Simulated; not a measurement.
```cif
data_beni
_symmetry_space_group_name_H-M 'Pm-3m'
_symmetry_Int_Tables_number 221
_cell_length_a 2.5831
_cell_length_b 2.5831
_cell_length_c 2.5831
_cell_angle_alpha 90.000
_cell_angle_beta 90.000
_cell_angle_gamma 90.000
_cell_volume 17.24
loop_
_atom_site_label
_atom_site_type_symbol
_atom_site_symmetry_multiplicity
_atom_site_Wyckoff_symbol
_atom_site_fract_x
_atom_site_fract_y
_atom_site_fract_z
_atom_site_occupancy
Be1 Be 1 a 0.00000 0.00000 0.00000 1
Ni1 Ni 1 b 0.50000 0.50000 0.50000 1
_calc_subject 'Lattice dynamics of BeNi (Pm-3m)'
_calc_method 'DFT PBEsol, scalar-relativistic, plane waves, PAW'
_calc_program 'unnamed code'
_calc_settings_of_one_run 'cutoff 420 eV, 16×16×16 k-mesh, 4×4×4 q-mesh, Methfessel-Paxton occupations, smearing width 0.15 eV'
_calc_cost '3 runs, 5.1 min in all on 4 threads of Arm Neoverse V1, shared host (the runs of this entry)'
_calc_notes 'This run has no spin polarisation, although Ni can carry a moment. With no gap, or one that is small against the smearing, the frequencies hang on the k mesh and the smearing, most of all near Kohn anomalies. The phonon runs are without spin polarisation, although Ni often carries a moment. These are harmonic frequencies at zero temperature: anharmonic shifts, linewidths and thermal expansion are left out.'
_calc_space_group_within_0p01_a 'Pm-3m'
_calc_volume_per_atom '8.62 Å³'
_calc_electronic_character 'no gap on this mesh'
_calc_highest_optical_mode_at_the_zone_centre_no_lo_to_term '499 cm⁻¹'
_calc_lowest_optical_zone_centre_mode '499 cm⁻¹'
_calc_lowest_mode_on_the_q_mesh_acoustic_modes_at_gamma_apart '139 cm⁻¹'
_calc_highest_frequency_on_the_path_or_at_a_solved_wavevector '527 cm⁻¹'
_calc_zero_point_energy_per_atom '65.3 meV'
_calc_heat_capacity_at_300_k '19.4 J/(mol atoms K)'
_calc_vibrational_entropy_at_300_k '17.9 J/(mol atoms K)'
_calc_debye_temperature_second_moment '711 K'
_calc_imaginary_modes_on_the_4x4x4_q_mesh 'none'
```

[Logs are printed without paths, hosts, clocks, repeated set-up lines and the standing remarks that a program may print on its own settings, such as how far it seeks lower states.]

[Hosts, paths, dates, database ids (printed as entryN), source tags and the programs' standing remarks are cut or masked in the printed files.]
